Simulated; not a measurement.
## TiSe2 (model structure) sheet: optical absorption

Wanted: the polarisability per area and the absorbance of a TiSe2 (model structure) sheet. The structure is a model built here, which may or may not match a known phase.

Method: DFT, PBE, plane-wave PAW, default files, scalar-relativistic, independent-particle optical response without local fields.

## (1) The structure

The cell holds 3 atoms: 2 Se and 1 Ti. Cell: a = 3.496 Å, b = 3.496 Å, c = 30.123 Å, α = 90.0°, β = 90.0°, γ = 60.0°. All Te replaced by Se in a single layer of TiTe2. Vacuum lies along c. The height across the vacuum is the one that the program set for its solve, not the one typed.

## (2) Relaxation

The structure was built or cut out here, so it is relaxed before any spectrum is computed.

This step: DFT, PBE, plane-wave PAW, default files, scalar-relativistic, relaxation.

File input.yaml:

```yaml
crystal:
  lattice:
    - [3.49632385, 0.0, 0.0]
    - [1.74816193, 3.02790528, 0.0]
    - [0.0, 0.0, 19.4153488]
  atoms:
    - { symbol: Se, position: [0.0, 0.0, 0.58141877] }
    - { symbol: Se, position: [0.66666667, 0.66666667, 0.41858123] }
    - { symbol: Ti, position: [0.33333333, 0.33333333, 0.5] }
  periodic: [true, true, false]
kpoints:
  mp_grid: { grid: [9, 9, 1] }
scf:
  occupations: { method: fermi_dirac, width: 0.05 }
hamiltonian:
  xc: pbe
  pseudopotentials: { kind: paw }
output:
  forces: true
  stress: true
relax:
  f_tol: 0.02
  max_steps: 50
  cell: {}
```

The run is started by

```
$ dft run input.yaml --threads 4 --pin off --max-ram 8192MiB --backend cpu --events-out ev --progress --plain --runs-dir out
```

Numbers of over 12 decimals in the logs are rounded to 6 here.

The log of the run:

```text
Warning: crystal.periodic: the lattice vector that does not repeat stood 0.000° off the slab's normal, 19.415 Å along it as the deck builds it. The run solves the slab on a vector along the normal, 30.123 Å long, with every atom where it was (on the deck's vector they left 16.25 Å outside them, and the widest stretch free of ions among them is 1.58 Å). A fractional position that the run reports is one of the run's ce [...]
crystal.periodic: the lattice vector that does not repeat stood 0.000° off the slab's normal, 19.415 Å along it as the deck builds it. The run solves the slab on a vector along the normal, 30.123 Å long, with every atom where it was (on the deck's vector they left 16.25 Å outside them, and the widest stretch free of ions among them is 1.58 Å). A fractional position that the run reports is one of the run's cell, which [...]
Engine: dft, x86_64-unknown-linux-gnu
Pseudopotentials: kind: paw
Pseudopotential: Se, paw, valence charge 16, recommended cutoff 420 eV (normal), Se.paw
Pseudopotential: Ti, paw, valence charge 12, recommended cutoff 420 eV (normal), Ti.paw
Functional definition: PBE
  parameter kappa = 0.804
  parameter beta = 0.066725
  exchange = pbe_x(kappa = kappa, mu = beta*pi^2/3)
  correlation = pbe_c(beta = beta)
Crystal: 3 atoms, lattice volume = 318.899 Å³
Basis set: ecut = 420 eV, 6203 PW (Γ), exchange–correlation on 48×48×432 points (8 copies of the dense FFT grid, shifted against one another)
Bands: 27, of which v1, the nominal top of the filled ones, is band 22 counted from 1 (21 counted from 0)
Symmetry: 12 space group operations
Space group: P-3m1 (ITA 164), of the structure as read, at distance tolerance 6.8e-5 Å
k-points: 12 of 81
Non-local potential: Se, projectors of the file, l = 0: 2, l = 1: 2, l = 2: 3, l = 3: 1
Non-local potential: Ti, projectors of the file, l = 0: 3, l = 1: 2, l = 2: 3, l = 3: 1
PAW form: soft (Blöchl's): semilocal exchange-correlation on the pseudo side does not see the compensation charge
PAW one-centre angular grid: Se, 590 points (default); XC on 64 Gauss nodes
PAW one-centre angular grid: Ti, 590 points (default); XC on 64 Gauss nodes
Initial density: superposition of atomic densities (neutral atoms: chi_scale 0, normalization atom), corrected by the library's trained network
Initial wavefunctions: pseudopotential atomic-orbital guess
Functional: x = pbe(κ = 0.804, μ = 0.219515), c = pbe(β = 0.066725)
SCF iter   1: F=—  HF=-13441.186215 eV  |F-HF|=—  |Δ(HF+E_count)|=         —  Δρ=8.26e-4  dr2=2.58e-3  ethr=1.77e-3  ⟨swp⟩=10.6  Hψ=1796  notcnv=0
preconditioner: auto → LDOS  [metal: Δε(μ)=0.091 eV  Ē_g=7.069 eV  σ=0.050 eV  W_gap=0.38  n_scr=18 (ndim 8)  ℏωp=8.3 eV  f_vac=0.771  D(μ)=1.26/eV (n_scr^D=8)  β→1.0]
SCF iter   2: F=—  HF=-13441.183176 eV  |F-HF|=—  |Δ(HF+E_count)|=   3.04e-3  Δρ=4.49e-4  dr2=7.55e-4  ethr=5.86e-6  ⟨swp⟩=3.8  Hψ=936  notcnv=0
SCF iter   3: F=—  HF=-13441.183197 eV  |F-HF|=—  |Δ(HF+E_count)|=   2.03e-5  Δρ=2.01e-4  dr2=2.50e-4  ethr=1.72e-6  ⟨swp⟩=2.6  Hψ=526  notcnv=0
SCF iter   4: F=—  HF=-13441.183188 eV  |F-HF|=—  |Δ(HF+E_count)|=   8.66e-6  Δρ=6.53e-5  dr2=1.51e-5  ethr=5.68e-7  ⟨swp⟩=1.8  Hψ=359  notcnv=0
SCF iter   5: F=—  HF=-13441.183265 eV  |F-HF|=—  |Δ(HF+E_count)|=   7.66e-5  Δρ=1.06e-5  dr2=4.08e-7  ethr=3.44e-8  ⟨swp⟩=3.0  Hψ=515  notcnv=0
SCF iter   6: F=—  HF=-13441.183265 eV  |F-HF|=—  |Δ(HF+E_count)|=   1.24e-7  Δρ=3.10e-6  dr2=1.03e-7  ethr=2.27e-10  ⟨swp⟩=7.2  Hψ=1437  notcnv=0
SCF iter   7: F=-13441.183265 eV  HF=-13441.183265 eV  |F-HF|=1.91e-8  |Δ(HF+E_count)|=   6.10e-8  Δρ=6.87e-7  dr2=1.83e-9  ethr=2.27e-10  ⟨swp⟩=5.0  Hψ=1070  notcnv=0
SCF 1 converged in 7 iterations: F = -13441.183265 eV  dr2 = 1.83e-9
  greatest PAW one-centre occupation: 1.000 electrons in one spin orbital (limit 2), on the Se atom at site 1 (counted from 0), in its partial waves of l = 2
relax step   1: F+E_penalty+E_count = -13441.18326481 eV  Δ(F+E_penalty+E_count) = +0.000e0 eV  max|allowed force component| = 1.484e-1 eV/Å  Δτ_max = 0.0000 Å  P = +0.670 N/m  Ω = 318.899 Å³  fix = [c, alpha, beta]  reactions: c +0.000 N/m  (7 SCF iters, dr2 threshold 1.00e-7 eV, accepted)
Crystal: 3 atoms, lattice volume = 326.920 Å³
Basis set: ecut = 420 eV, 6335 PW (Γ), exchange–correlation on 48×48×432 points (8 copies of the dense FFT grid, shifted against one another)
Initial density: handed on by an earlier stage of this run
Initial wavefunctions: those handed on with the density
iter 1 solved again at ethr=5.92e-6 eV; its pass at ethr=3.10e-3 eV (dr2=2.61e-3 eV) is discarded
SCF iter   1: F=—  HF=-13441.191354 eV  |F-HF|=—  |Δ(HF+E_count)|=         —  Δρ=1.01e-3  dr2=2.71e-3  ethr=5.92e-6  ⟨swp⟩=3.0  Hψ=2323  notcnv=0
preconditioner: auto → LDOS  [insulator: Δε(μ)=0.265 eV  Ē_g=7.033 eV  σ=0.050 eV  W_gap=0.68  n_scr=18 (ndim 8)  ℏωp=8.2 eV  f_vac=0.775  D(μ)=0.77/eV (n_scr^D=6)  ε∞_Penn≈2.4  β→1.0]
SCF iter   2: F=—  HF=-13441.191167 eV  |F-HF|=—  |Δ(HF+E_count)|=   1.86e-4  Δρ=3.32e-4  dr2=8.14e-4  ethr=5.92e-6  ⟨swp⟩=3.7  Hψ=725  notcnv=0
SCF iter   3: F=—  HF=-13441.191060 eV  |F-HF|=—  |Δ(HF+E_count)|=   1.08e-4  Δρ=1.61e-4  dr2=4.34e-4  ethr=1.85e-6  ⟨swp⟩=3.8  Hψ=748  notcnv=0
SCF iter   4: F=—  HF=-13441.190985 eV  |F-HF|=—  |Δ(HF+E_count)|=   7.52e-5  Δρ=6.98e-5  dr2=2.29e-5  ethr=9.87e-7  ⟨swp⟩=2.1  Hψ=398  notcnv=0
SCF iter   5: F=—  HF=-13441.191059 eV  |F-HF|=—  |Δ(HF+E_count)|=   7.45e-5  Δρ=2.16e-5  dr2=4.92e-6  ethr=5.20e-8  ⟨swp⟩=3.9  Hψ=731  notcnv=0
SCF iter   6: F=-13441.191059 eV  HF=-13441.191059 eV  |F-HF|=1.01e-8  |Δ(HF+E_count)|=   4.81e-7  Δρ=5.12e-6  dr2=2.48e-7  ethr=6.82e-10  ⟨swp⟩=6.2  Hψ=1641  notcnv=0
SCF 2 converged in 6 iterations: F = -13441.191059 eV  dr2 = 2.48e-7
relax step   2: F+E_penalty+E_count = -13441.19105858 eV  Δ(F+E_penalty+E_count) = -7.794e-3 eV  max|allowed force component| = 1.796e-1 eV/Å  Δτ_max = 0.0500 Å  P = +0.408 N/m  Ω = 326.920 Å³  energy of the carried Pulay correction = -1.263e-4 eV  fix = [c, alpha, beta]  reactions: c +0.000 N/m  (6 SCF iters, dr2 threshold 3.00e-7 eV, accepted)
Crystal: 3 atoms, lattice volume = 325.919 Å³
iter 1 solved again at ethr=2.67e-6 eV; its pass at ethr=3.10e-3 eV (dr2=1.18e-3 eV) is discarded
SCF iter   1: F=—  HF=-13441.193862 eV  |F-HF|=—  |Δ(HF+E_count)|=         —  Δρ=4.31e-4  dr2=1.16e-3  ethr=2.67e-6  ⟨swp⟩=3.4  Hψ=1872  notcnv=0
preconditioner: auto → LDOS  [insulator: Δε(μ)=0.225 eV  Ē_g=7.019 eV  σ=0.050 eV  W_gap=0.66  n_scr=18 (ndim 8)  ℏωp=8.2 eV  f_vac=0.773  D(μ)=0.81/eV (n_scr^D=6)  ε∞_Penn≈2.4  β→1.0]
SCF iter   2: F=—  HF=-13441.194108 eV  |F-HF|=—  |Δ(HF+E_count)|=   2.46e-4  Δρ=6.94e-4  dr2=3.80e-3  ethr=2.63e-6  ⟨swp⟩=2.3  Hψ=457  notcnv=0  recentre
SCF iter   3: F=—  HF=-13441.193750 eV  |F-HF|=—  |Δ(HF+E_count)|=   3.58e-4  Δρ=1.89e-4  dr2=2.39e-4  ethr=2.63e-6  ⟨swp⟩=3.0  Hψ=485  notcnv=0
SCF iter   4: F=—  HF=-13441.193814 eV  |F-HF|=—  |Δ(HF+E_count)|=   6.46e-5  Δρ=1.69e-5  dr2=1.78e-6  ethr=5.44e-7  ⟨swp⟩=2.2  Hψ=428  notcnv=0
SCF iter   5: F=-13441.193814 eV  HF=-13441.193814 eV  |F-HF|=5.65e-8  |Δ(HF+E_count)|=   4.80e-7  Δρ=5.18e-6  dr2=2.08e-7  ethr=6.82e-10  ⟨swp⟩=8.5  Hψ=1595  notcnv=0
SCF 3 converged in 5 iterations: F = -13441.193814 eV  dr2 = 2.08e-7
relax step   3: F+E_penalty+E_count = -13441.19381377 eV  Δ(F+E_penalty+E_count) = -2.755e-3 eV  max|allowed force component| = 3.055e-2 eV/Å  Δτ_max = 0.0162 Å  P = +0.216 N/m  Ω = 325.919 Å³  energy of the carried Pulay correction = -1.107e-4 eV  fix = [c, alpha, beta]  reactions: c +0.000 N/m  (5 SCF iters, dr2 threshold 3.00e-7 eV, accepted)
[...]
relax step   4: F+E_penalty+E_count = -13441.19406903 eV  Δ(F+E_penalty+E_count) = -2.553e-4 eV  max|allowed force component| = 5.207e-4 eV/Å  Δτ_max = 0.0006 Å  P = +0.022 N/m  Ω = 326.957 Å³  energy of the carried Pulay correction = -1.269e-4 eV  fix = [c, alpha, beta]  reactions: c +0.000 N/m  (5 SCF iters, dr2 threshold 6.71e-8 eV, accepted)
Initial wavefunctions: pseudopotential atomic-orbital guess (no wavefunctions were taken with the density)
iter 1 solved again at ethr=2.10e-6 eV; its pass at ethr=3.10e-3 eV (dr2=9.24e-4 eV) is discarded
SCF iter   1: F=—  HF=-13441.185061 eV  |F-HF|=—  |Δ(HF+E_count)|=         —  Δρ=2.42e-4  dr2=4.39e-6  ethr=2.10e-6  ⟨swp⟩=4.9  Hψ=2785  notcnv=0
eigensolver tolerance schedule: the retry pair's looser diagonalisation over-reported the residual by 209.16 of it (diagonalisation noise at 0.17 of the residual, at the tolerance the schedule requests for it); recorded, not acted on — ethr = c·dr2/N_el stays at c = 1.0e-1
preconditioner: auto → LDOS  [insulator: Δε(μ)=0.227 eV  Ē_g=6.991 eV  σ=0.050 eV  W_gap=0.66  n_scr=18 (ndim 8)  ℏωp=8.2 eV  f_vac=0.774  D(μ)=0.81/eV (n_scr^D=6)  ε∞_Penn≈2.4  β→1.0]
SCF iter   2: F=—  HF=-13441.194187 eV  |F-HF|=—  |Δ(HF+E_count)|=   9.13e-3  Δρ=1.26e-5  dr2=1.15e-6  ethr=9.99e-9  ⟨swp⟩=4.5  Hψ=781  notcnv=0
SCF iter   3: F=—  HF=-13441.194175 eV  |F-HF|=—  |Δ(HF+E_count)|=   1.26e-5  Δρ=1.46e-5  dr2=9.33e-7  ethr=2.62e-9  ⟨swp⟩=4.0  Hψ=747  notcnv=0
SCF iter   4: F=—  HF=-13441.194186 eV  |F-HF|=—  |Δ(HF+E_count)|=   1.07e-5  Δρ=1.98e-6  dr2=4.75e-8  ethr=2.12e-9  ⟨swp⟩=2.3  Hψ=415  notcnv=0
SCF iter   5: F=—  HF=-13441.194186 eV  |F-HF|=—  |Δ(HF+E_count)|=   6.88e-7  Δρ=1.20e-6  dr2=1.02e-8  ethr=1.08e-10  ⟨swp⟩=3.8  Hψ=756  notcnv=0
SCF iter   6: F=—  HF=-13441.194187 eV  |F-HF|=—  |Δ(HF+E_count)|=   6.44e-7  Δρ=2.86e-7  dr2=3.21e-10  ethr=2.33e-11  ⟨swp⟩=2.6  Hψ=429  notcnv=0
SCF iter   7: F=—  HF=-13441.194187 eV  |F-HF|=—  |Δ(HF+E_count)|=   1.29e-7  Δρ=9.63e-8  dr2=7.37e-11  ethr=1.00e-12  ⟨swp⟩=4.0  Hψ=700  notcnv=0
SCF iter   8: F=-13441.194187 eV  HF=-13441.194187 eV  |F-HF|=2.61e-9  |Δ(HF+E_count)|=   1.43e-8  Δρ=2.50e-8  dr2=4.09e-12  ethr=1.00e-12  ⟨swp⟩=8.8  Hψ=1719  notcnv=0
SCF 5 converged in 8 iterations: F = -13441.194187 eV  dr2 = 4.09e-12
relax step   5: F+E_penalty+E_count = -13441.19418702 eV  Δ(F+E_penalty+E_count) = -1.180e-4 eV  max|allowed force component| = 4.824e-4 eV/Å  Δτ_max = 0.0000 Å  P = +0.021 N/m  Ω = 326.957 Å³  fix = [c, alpha, beta]  reactions: c +0.000 N/m  stress off target by 2.09e-2 N/m on what of the cell is left free  SCF on the basis re-selected at this cell (its energy is not comparable with the rows above)  (8 SCF iters)
basis re-selected at this cell: Δ(F+E_penalty+E_count) = -1.180e-4 eV, ΔP = -0.001 N/m vs the last step (what re-selecting the basis moved, of the pressure what is left beyond the Pulay correction that the steps carried, after the strain that the cell walked since its last selection, with what the two solves' SCF thresholds leave and, on support functions, any second-order correction that the steps lacked; it is no m [...]
SCF converged after 8 iterations
Free energy (F): -13441.194187 eV
Harris-Foulkes:  -13441.194187 eV  (|F-HF|=2.61e-9)
Internal energy: -13441.187596 eV  (E = F + TS)
E sigma→0 (E₀):  -13441.190891 eV
Entropy (-TS):   -0.006592 eV (-2.197 meV/atom)
Fermi energy:    -5.377731 eV
--- Per-component energies (eV) ---
  E_band       = -1578.261203
  E_kinetic    = 508.376804
  E_local      = -101129.412006  (includes V_loc(G=0)·N_el)
  E_nonlocal   = -1185.273429
  E_hartree    = 50138.830455
  E_xc         = -306.456698
  E_vxc        = -318.983915  (∫ρ·V_xc dr)
  E_paw        = -4868.797759  (= ΣΔE_a)
  E_vpaw       = 269.371703  (= ΣTr[D̂ρ^β])
  E_aug_tail   = -0.001093  (compensation charges beyond the density's cutoff)
  E_ewald      = 43401.546131
  E_smearing   = -0.006592  (= −TS)
  E_closure    = -0.000000  (closes the sum)
  Σ components = -13441.194187   (vs F -13441.194187, Δ=0.00e0)
--- Forces (eV/Å), atoms counted from 1 ---
  atom   1  Se     0.00000000    -0.00000000     0.00048239
  atom   2  Se    -0.00000000     0.00000000    -0.00048239
  atom   3  Ti     0.00000000    -0.00000000     0.00000000
  max |Σ_I F_I| component: 4.63e-18 eV/Å
--- 2D stress c σ (N/m, compression-positive) ---
        0.020938       0.000000      -0.000000
        0.000000       0.020938       0.000000
       -0.000000       0.000000       0.000000
  P = ½ c Tr σ = 0.0209 N/m
--- Relaxed structure (4 steps of the walk, 4 accepted, 1 SCFs on fresh bases) ---
  F+E_penalty+E_count = -13441.19418702 eV   max|allowed force component| = 4.824e-4 eV/Å   (the final SCF, on the basis selected at the relaxed cell)
  cell:  # Å, volume = 326.9565 Å³
    - [3.540217, -2.9229919968057497e-9, 0]
    - [1.770109, 3.065918, 0]
    - [0, 0, 30.123095]
  atoms:
    - { symbol: Se, position: [-6.092722341119079e-19, 6.092722341119072e-19, 0.373641] }
    - { symbol: Se, position: [0.666667, 0.666667, 0.270893] }
    - { symbol: Ti, position: [0.333333, 0.333333, 0.322267] }
```

Wall time 9.6 s (4 threads of AMD EPYC 7R13 (Zen 3), shared host); peak memory 0.75 GiB.

With the open boundary the program solves in a cell lengthened to 30.1 Å along the normal; volumes below are of that cell.

Relaxation path:

| step | energy less that of the first step (eV) | largest force component (eV/Å) | volume (Å³) |
| --- | --- | --- | --- |
| 1 | 0.0000 | 0.1484 | 318.90 |
| 2 | -0.0078 | 0.1796 | 326.92 |
| 3 | -0.0105 | 0.0306 | 325.92 |
| 4 | -0.0108 | 0.0005 | 326.96 |
| 5* | -0.0109 | 0.0005 | 326.96 |

Relaxation steps marked * repeat the geometry before them on a plane-wave basis chosen anew for their cell, so energy and pressure can jump there.

Forces are held to the 12 operations that the run works with; a distortion that breaks them can't arise in this run.

| cell as run | before | after | change |
| --- | --- | --- | --- |
| a (Å) | 3.496 | 3.540 | +1.3 % |
| b (Å) | 3.496 | 3.540 | +1.3 % |

The atoms that moved most (Å, along periodic axes as changes of fractional coordinates times the final cell, across vacuum about the mean position):

| atom | dx | dy | dz | length |
| --- | --- | --- | --- | --- |
| Se1 | 0.000 | 0.000 | -0.033 | 0.033 |
| Se2 | 0.000 | 0.000 | 0.033 | 0.033 |

The relaxed structure:

```xyz
3
Lattice="3.5402 0.0000 0.0000 1.7701 3.0659 0.0000 0.0000 0.0000 30.1231" Properties=species:S:1:pos:R:3
Se    0.0000    0.0000   11.2552
Se    3.5402    2.0439    8.1601
Ti    1.7701    1.0220    9.7077
```

The relaxation ends with a largest force component of 4.8e-4 eV/Å.

(Part 1 of 2 ends here.)

[Logs are printed without paths, hosts, clocks, repeated set-up lines and the standing remarks that a program may print on its own settings, such as how far it seeks lower states.]

[Hosts, paths, dates, database ids (printed as entryN), source tags and the programs' standing remarks are cut or masked in the printed files.]
